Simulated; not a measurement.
# A convergence test on SnPS3 (Pc): k mesh of the density

How far can the k mesh of the density be lowered for the gap of SnPS3 (Pc)?

Calculated with an electronic-structure code; DFT, LDA, plane waves, PAW.

### 1. The structure

Symmetry: Pc, No. 7, monoclinic system. The conventional cell has a = 6.513 Å, b = 7.488 Å, c = 11.310 Å, α = 90.00°, β = 124.00°, γ = 90.00°. Nearest to Sn lie 6 S at 2.88 to 3.17 Å. Nearest to Sn lie 5 S at 2.80 to 3.05 Å. Nearest to P lie 3 S at 2.01 to 2.03 Å and 1 P at 2.20 Å. Nearest to P lie 3 S at 2.02 to 2.04 Å and 1 P at 2.20 Å. Nearest to S lie 1 P at 2.02 Å and 2 Sn at 2.83 to 3.08 Å. S has 1 P at 2.02 Å and 2 Sn at 2.88 to 3.17 Å nearest. Farther neighbours and most contacts between anions are not listed.

The cell and positions come from the Crystallography Open Database and are kept as given unless a step says otherwise. The default PAW set here is soft_2. Its files were made with PBE.

### 2. k mesh of the density: 2×2×2

The input, input.yaml:

```yaml
crystal:
  lattice:
    - [6.513, 0.0, 0.0]
    - [0.0, 7.488, 0.0]
    - [-6.3247841141, 0.0, 9.3761110691]
  atoms:
    - { symbol: Sn, position: [0.8046, 0.3856, 0.527] }
    - { symbol: Sn, position: [0.8046, 0.6144, 0.027] }
    - { symbol: Sn, position: [0.2409, 0.1245, 0.0279] }
    - { symbol: Sn, position: [0.2409, 0.8755, 0.5279] }
    - { symbol: P, position: [0.8728, 0.8608, 0.6836] }
    - { symbol: P, position: [0.8728, 0.1392, 0.1836] }
    - { symbol: P, position: [0.1266, 0.6447, 0.8174] }
    - { symbol: P, position: [0.1266, 0.3553, 0.3174] }
    - { symbol: S, position: [0.1021, 0.0517, 0.6942] }
    - { symbol: S, position: [0.1021, 0.9483, 0.1942] }
    - { symbol: S, position: [0.9025, 0.448, 0.805] }
    - { symbol: S, position: [0.9025, 0.552, 0.305] }
    - { symbol: S, position: [0.7038, 0.9462, 0.7788] }
    - { symbol: S, position: [0.7038, 0.0538, 0.2788] }
    - { symbol: S, position: [0.3652, 0.7437, 0.0149] }
    - { symbol: S, position: [0.3652, 0.2563, 0.5149] }
    - { symbol: S, position: [0.6407, 0.7511, 0.4898] }
    - { symbol: S, position: [0.6407, 0.2489, 0.9898] }
    - { symbol: S, position: [0.2859, 0.5633, 0.7147] }
    - { symbol: S, position: [0.2859, 0.4367, 0.2147] }
kpoints:
  mp_grid: { grid: [2, 2, 2] }
  band_path:
    path:
      - [0.0, 0.0, 0.0]
      - [0.0, 0.5, 0.0]
      - [0.0, 0.5, 0.5]
      - [0.0, 0.0, 0.5]
      - [-0.5, 0.0, 0.5]
      - [-0.5, 0.5, 0.5]
      - [-0.5, 0.5, 0.0]
      - [-0.5, 0.0, 0.0]
      - [0.0, 0.3, 0.0]
      - [-0.5, 0.3, 0.0]
    npoints: 1
hamiltonian:
  xc: lda
scf:
  occupations: { method: fixed }
  n_extra_bands: 10
output:
  eigenvalues: true
```

The run is started by

```console
> dft run input.yaml --threads 3 --pin off --max-ram 92160MiB --backend cuda --events-out ev --progress --plain --runs-dir out --devices 1 --max-vram 13GiB
```

Numbers of over 12 decimals in the logs are rounded to 6 here.

What it wrote:

```text
scf.n_extra_bands = 10 over 74 filled bands (N_el = 148.0): the run solves 84 bands
GPUs: using 1 of 1 available (devices: 1).
Engine: dft, x86_64-unknown-linux-gnu
Pseudopotentials: kind: paw
Pseudopotential: Sn, paw, valence charge 14, recommended cutoff 420 eV (normal), Sn.paw
Pseudopotential: P, paw, valence charge 5, recommended cutoff 420 eV (normal), P.paw
Pseudopotential: S, paw, valence charge 6, recommended cutoff 420 eV (normal), S.paw
Functional definition: SPW92
  exchange = slater_x
  correlation = pw_c
device memory: the entry about to start is reckoned to put 6.4 GiB on a device that reports 42.4 GiB free (of which the cap on the GPU budget leaves the run 13.0 GiB)
GPU FFT provider: cuFFT
GPU libraries: cuBLAS 13.8.2, cuFFT 12.4.0, cuSOLVER 12.3.4
Crystal: 20 atoms, lattice volume = 457.267 Å³
Basis set: ecut = 420 eV, 8927 PW (Γ)
Bands: 84, of which v1, the nominal top of the filled ones, is band 74 counted from 1 (73 counted from 0)
Symmetry: 2 space group operations
Space group: Pc (ITA 7), of the structure as read, at distance tolerance 7.7e-5 Å
k-points: 8
Non-local potential: Sn, projectors of the file, l = 0: 2, l = 1: 2, l = 2: 2, l = 3: 2
Non-local potential: P, projectors of the file, l = 0: 2, l = 1: 2, l = 2: 2
Non-local potential: S, projectors of the file, l = 0: 2, l = 1: 2, l = 2: 2
PAW form: soft (Blöchl's): semilocal exchange-correlation on the pseudo side does not see the compensation charge
PAW frozen core: Sn, regenerated for the run's functional, and the local potential with it (the file was generated under x = pbe(κ = 0.804, μ = 0.219515), c = pbe(β = 0.066725))
PAW frozen core: P, regenerated for the run's functional, and the local potential with it (the file was generated under x = pbe(κ = 0.804, μ = 0.219515), c = pbe(β = 0.066725))
PAW frozen core: S, regenerated for the run's functional, and the local potential with it (the file was generated under x = pbe(κ = 0.804, μ = 0.219515), c = pbe(β = 0.066725))
PAW one-centre angular grid: Sn, 590 points (default); XC on 64 Gauss nodes
PAW one-centre angular grid: P, 110 points (default); XC on 64 Gauss nodes
PAW one-centre angular grid: S, 110 points (default); XC on 64 Gauss nodes
Initial density: superposition of atomic densities (neutral atoms: chi_scale 0, normalization atom), corrected by the library's trained network
Initial wavefunctions: pseudopotential atomic-orbital guess
GPU buffer pool allocated for 194400 grid points (all kernels)
GPU transforms: local potential and band sums: pruned to the plane-wave sphere, on 45×54×75
Functional: x = slater, c = lda
SCF iter   1: F=—  HF=-36863.524443 eV  |F-HF|=—  |Δ(HF+E_count)|=         —  Δρ=5.95e-3  dr2=1.67e-1  ethr=1.77e-3  ⟨swp⟩=6.0  Hψ=2705  notcnv=0  defer=60
preconditioner: auto → Resta (q_TF=auto, 2.261 Å⁻¹)  ε∞=3.8  [insulator: Δε(μ)=1.756 eV  Ē_g=12.596 eV  n_scr=94 (ndim 8)  ℏωp=21.1 eV  f_vac=0.009  ε∞_Penn≈3.8]
SCF iter   2: F=—  HF=-36863.471076 eV  |F-HF|=—  |Δ(HF+E_count)|=   5.34e-2  Δρ=2.93e-3  dr2=3.12e-2  ethr=1.13e-4  ⟨swp⟩=2.4  Hψ=1119  notcnv=0  defer=64
SCF iter   3: F=—  HF=-36863.463477 eV  |F-HF|=—  |Δ(HF+E_count)|=   7.60e-3  Δρ=7.24e-4  dr2=2.35e-3  ethr=2.11e-5  ⟨swp⟩=2.8  Hψ=1252  notcnv=0  defer=64
SCF iter   4: F=—  HF=-36863.463049 eV  |F-HF|=—  |Δ(HF+E_count)|=   4.29e-4  Δρ=2.02e-4  dr2=2.28e-4  ethr=1.59e-6  ⟨swp⟩=2.0  Hψ=1243  notcnv=0  defer=64
SCF iter   5: F=—  HF=-36863.462995 eV  |F-HF|=—  |Δ(HF+E_count)|=   5.36e-5  Δρ=5.33e-5  dr2=2.42e-5  ethr=1.54e-7  ⟨swp⟩=2.0  Hψ=937  notcnv=0  defer=64
SCF iter   6: F=—  HF=-36863.463284 eV  |F-HF|=—  |Δ(HF+E_count)|=   2.89e-4  Δρ=2.61e-5  dr2=6.51e-6  ethr=1.63e-8  ⟨swp⟩=3.0  Hψ=1523  notcnv=0  defer=64
SCF iter   7: F=—  HF=-36863.463283 eV  |F-HF|=—  |Δ(HF+E_count)|=   1.02e-6  Δρ=6.94e-6  dr2=4.03e-7  ethr=4.40e-9  ⟨swp⟩=3.0  Hψ=1394  notcnv=0  defer=64
SCF iter   8: F=-36863.463283 eV  HF=-36863.463283 eV  |F-HF|=3.83e-8  |Δ(HF+E_count)|=   1.48e-8  Δρ=2.74e-6  dr2=5.18e-8  ethr=6.76e-11  ⟨swp⟩=16.1  Hψ=3112  notcnv=0
SCF 1 converged in 8 iterations: F = -36863.463283 eV  dr2 = 5.18e-8
[...]
device memory: the entry about to start is reckoned to put 4.4 GiB on a device that reports 42.0 GiB free (of which the cap on the GPU budget leaves the run 13.0 GiB)
NSCF: frozen V_eff on 10 k-points
SCF converged after 8 iterations
Free energy (F): -36863.463283 eV
Harris-Foulkes:  -36863.463283 eV  (|F-HF|=3.83e-8)
Internal energy: -36863.463283 eV  (E = F + TS)
E sigma→0 (E₀):  -36863.463283 eV
Fermi energy:    5.609606 eV
--- Per-component energies (eV) ---
  E_band       = -610.249823
  E_kinetic    = 2320.788354
  E_local      = -6540.291591  (includes V_loc(G=0)·N_el)
  E_nonlocal   = 377.650429
  E_hartree    = 3208.276523
  E_xc         = -2920.823292
  E_vxc        = -1695.448420  (∫ρ·V_xc dr)
  E_paw        = -24946.557483  (= ΣΔE_a)
  E_vpaw       = -1489.508631  (= ΣTr[D̂ρ^β])
  E_aug_tail   = 0.000031  (compensation charges beyond the density's cutoff)
  E_ewald      = -8366.513623
  E_core_change = 4.007369  (= ΣΔE_core)
  E_smearing   = -0.000000  (= −TS)
  E_closure    = -0.000000  (closes the sum)
  Σ components = -36863.463283   (vs F -36863.463283, Δ=0.00e0)
--- Band table (eV; the first three rows and the last of 8) ---
  k-point 0: bands = [... 70 lower, 5.1862, 5.2936, 5.3506, 5.4654, 7.6553, 7.8639, 8.2449, 8.2652, ... 6 higher]
  k-point 1: bands = [... 70 lower, 5.1485, 5.1485, 5.3151, 5.3151, 8.0775, 8.0775, 8.2832, 8.2832, ... 6 higher]
  k-point 2: bands = [... 70 lower, 5.1759, 5.3137, 5.5873, 5.6096, 7.8122, 7.9965, 8.3448, 8.4449, ... 6 higher]
  k-point 7: bands = [... 70 lower, 5.0400, 5.0400, 5.3505, 5.3505, 8.1421, 8.1421, 8.4363, 8.4363, ... 6 higher]
```

Wall time 9.3 s (1 × NVIDIA H100 80GB HBM3 (shared by 6 runs) with 3 threads of AMD EPYC 7R13 (Zen 3), shared host); peak memory 1 GiB.

This step gave:

| Quantity | Value |
| --- | --- |
| gap | 1.680 eV |
| valence top at | k = (0.000, 0.300, 0.000) |
| conduction bottom at | k = (-0.500, 0.300, 0.000) |
| least direct gap | 1.919 eV |

The gap is indirect, with the least direct gap 0.24 eV higher.

### 3. k mesh of the density: 4×4×4 (the default)

Edit input.yaml of step 2 so:

```diff
@@ -27,3 +27,3 @@
 kpoints:
-  mp_grid: { grid: [2, 2, 2] }
+  mp_grid: { grid: [4, 4, 4] }
   band_path:
@@ -34,9 +34,10 @@
       - [0.0, 0.0, 0.5]
+      - [0.0, 0.0, 0.0]
       - [-0.5, 0.0, 0.5]
       - [-0.5, 0.5, 0.5]
+      - [0.0, 0.5, 0.0]
       - [-0.5, 0.5, 0.0]
       - [-0.5, 0.0, 0.0]
-      - [0.0, 0.3, 0.0]
-      - [-0.5, 0.3, 0.0]
-    npoints: 1
+      - [0.0, 0.0, 0.0]
+    npoints: 10
 hamiltonian:
@@ -44,3 +45,3 @@
 scf:
-  occupations: { method: fixed }
+  occupations: { method: fermi_dirac, width: 0.02 }
   n_extra_bands: 10
@@ -48 +49,5 @@
   eigenvalues: true
+  write_density: true
+  write_potential: true
+  elf: true
+  volumetric_format: npy
```

What it wrote:

```text
[...]
GPUs: using 1 of 1 available (devices: 1).
[...]
GPU FFT provider: cuFFT
GPU libraries: cuBLAS 13.8.2, cuFFT 12.4.0, cuSOLVER 12.3.4
Crystal: 20 atoms, lattice volume = 457.267 Å³
Basis set: ecut = 420 eV, 8927 PW (Γ)
Bands: 84, of which v1, the nominal top of the filled ones, is band 74 counted from 1 (73 counted from 0)
[... 1 set-up line as in the run before ...]
[...]
--- Band table (eV; the first three rows and the last of 30) ---
  k-point 0: bands = [... 70 lower, 5.1815, 5.2925, 5.3487, 5.4651, 7.6552, 7.8640, 8.2458, 8.2638, ... 6 higher]
  k-point 1: bands = [... 70 lower, 5.1204, 5.1470, 5.3399, 5.4309, 7.8224, 8.0173, 8.2661, 8.3485, ... 6 higher]
  k-point 2: bands = [... 70 lower, 5.1464, 5.1464, 5.3141, 5.3141, 8.0777, 8.0777, 8.2830, 8.2830, ... 6 higher]
  k-point 29: bands = [... 70 lower, 5.0408, 5.0408, 5.3483, 5.3483, 8.1413, 8.1413, 8.4358, 8.4358, ... 6 higher]
[key lines of the parts left out:]
SCF converged after 8 iterations
Free energy (F): -36863.522212 eV
Fermi energy:    6.518791 eV
```

Wall time 19 s (1 × NVIDIA H100 80GB HBM3 (shared by 6 runs) with 3 threads); peak memory 1.5 GiB.

Numbers from this step:

```yaml
gap: 1.681 eV
valence_top_at: k = (0.000, 0.300, 0.000)
conduction_bottom_at: k = (-0.500, 0.300, 0.000)
least_direct_gap: 1.921 eV
```

The gap is 1.681 eV, +0.001 eV from the run before at this level.

### 4. k mesh of the density: 6×6×4

Edit input.yaml of step 3 so:

```diff
@@ -27,3 +27,3 @@
 kpoints:
-  mp_grid: { grid: [4, 4, 4] }
+  mp_grid: { grid: [6, 6, 4] }
   band_path:
@@ -34,10 +34,9 @@
       - [0.0, 0.0, 0.5]
-      - [0.0, 0.0, 0.0]
       - [-0.5, 0.0, 0.5]
       - [-0.5, 0.5, 0.5]
-      - [0.0, 0.5, 0.0]
       - [-0.5, 0.5, 0.0]
       - [-0.5, 0.0, 0.0]
-      - [0.0, 0.0, 0.0]
-    npoints: 10
+      - [0.0, 0.3, 0.0]
+      - [-0.5, 0.3, 0.0]
+    npoints: 1
 hamiltonian:
@@ -45,3 +44,3 @@
 scf:
-  occupations: { method: fermi_dirac, width: 0.02 }
+  occupations: { method: fixed }
   n_extra_bands: 10
@@ -49,5 +48 @@
   eigenvalues: true
-  write_density: true
-  write_potential: true
-  elf: true
-  volumetric_format: npy
```

What it wrote:

```text
[...]
GPUs: using 1 of 1 available (devices: 1).
[...]
GPU FFT provider: cuFFT
GPU libraries: cuBLAS 13.8.2, cuFFT 12.4.0, cuSOLVER 12.3.4
Crystal: 20 atoms, lattice volume = 457.267 Å³
Basis set: ecut = 420 eV, 8927 PW (Γ)
Bands: 84, of which v1, the nominal top of the filled ones, is band 74 counted from 1 (73 counted from 0)
[... 1 set-up line as in the run before ...]
[...]
--- Band table (eV; the first three rows and the last of 56) ---
  k-point 0: bands = [... 70 lower, 5.1815, 5.2925, 5.3487, 5.4651, 7.6552, 7.8640, 8.2458, 8.2638, ... 6 higher]
  k-point 1: bands = [... 70 lower, 5.1204, 5.1470, 5.3400, 5.4309, 7.8224, 8.0174, 8.2661, 8.3485, ... 6 higher]
  k-point 2: bands = [... 70 lower, 5.1464, 5.1464, 5.3141, 5.3141, 8.0777, 8.0777, 8.2830, 8.2830, ... 6 higher]
  k-point 55: bands = [... 70 lower, 5.0408, 5.0408, 5.3483, 5.3483, 8.1413, 8.1413, 8.4358, 8.4358, ... 6 higher]
[key lines of the parts left out:]
SCF converged after 8 iterations
Free energy (F): -36863.521598 eV
Fermi energy:    5.688632 eV
```

The job ended after 15 s (1 × NVIDIA H100 80GB HBM3 (shared by 6 runs) with 3 threads; peak memory 1.1 GiB).

This step gave:

* gap: 1.679 eV
* valence top at: k = (0.000, 0.333, 0.000)
* conduction bottom at: k = (-0.500, 0.300, 0.000)
* least direct gap: 1.921 eV

The gap is 1.679 eV, −0.001 eV from the run before at this level.

### 5. The series

Differences are against the last row; a negative gap means that bands overlap, and a run with a band path holds that path's time. Times are wall times on 1 × NVIDIA H100 80GB HBM3 (shared by 6 runs) with 3 threads of AMD EPYC 7R13 (Zen 3), shared host, good to a factor of about two.

```
k mesh of the density  gap (eV)  direct gap (eV)  gap error (eV)  energy error (meV/atom)  irreducible k   time
                2×2×2     1.680            1.919         +0.0003                     +2.9              8  9.3 s
                4×4×4     1.681            1.921          +0.001                     +0.0             30   19 s
                6×6×4     1.679            1.921          +0.000                     +0.0             56   15 s
```

### 6. What came out

* 2×2×2: 1.680 eV
* 4×4×4: 1.681 eV
* 6×6×4: 1.679 eV

In words: The gap holds to 0.02 eV from 2×2×2 on, the cheapest setting tried. At 2×2×2 the gap is off by +0.0003 eV and the energy by +3 meV/atom. The gap is read over the mesh and added points near the edges, so meshes differ mainly through the density and, for a hybrid, the exchange operator.

[Paths, hosts, dates, memory and timing lines, banners, echoed tables and standing remarks are left out of the program output.]

[Logs are printed without paths, hosts, clocks, repeated set-up lines and the standing remarks that a program may print on its own settings, such as how far it seeks lower states.]

[Runs of the session that timed out or met a known fault of the program may be left out.]

[Cells called generated may have been cut or substituted from an entry of the Crystallography Open Database or the Materials Project.]

[Hosts, paths, dates, database ids (printed as entryN), source tags and the programs' standing remarks are cut or masked in the printed files.]
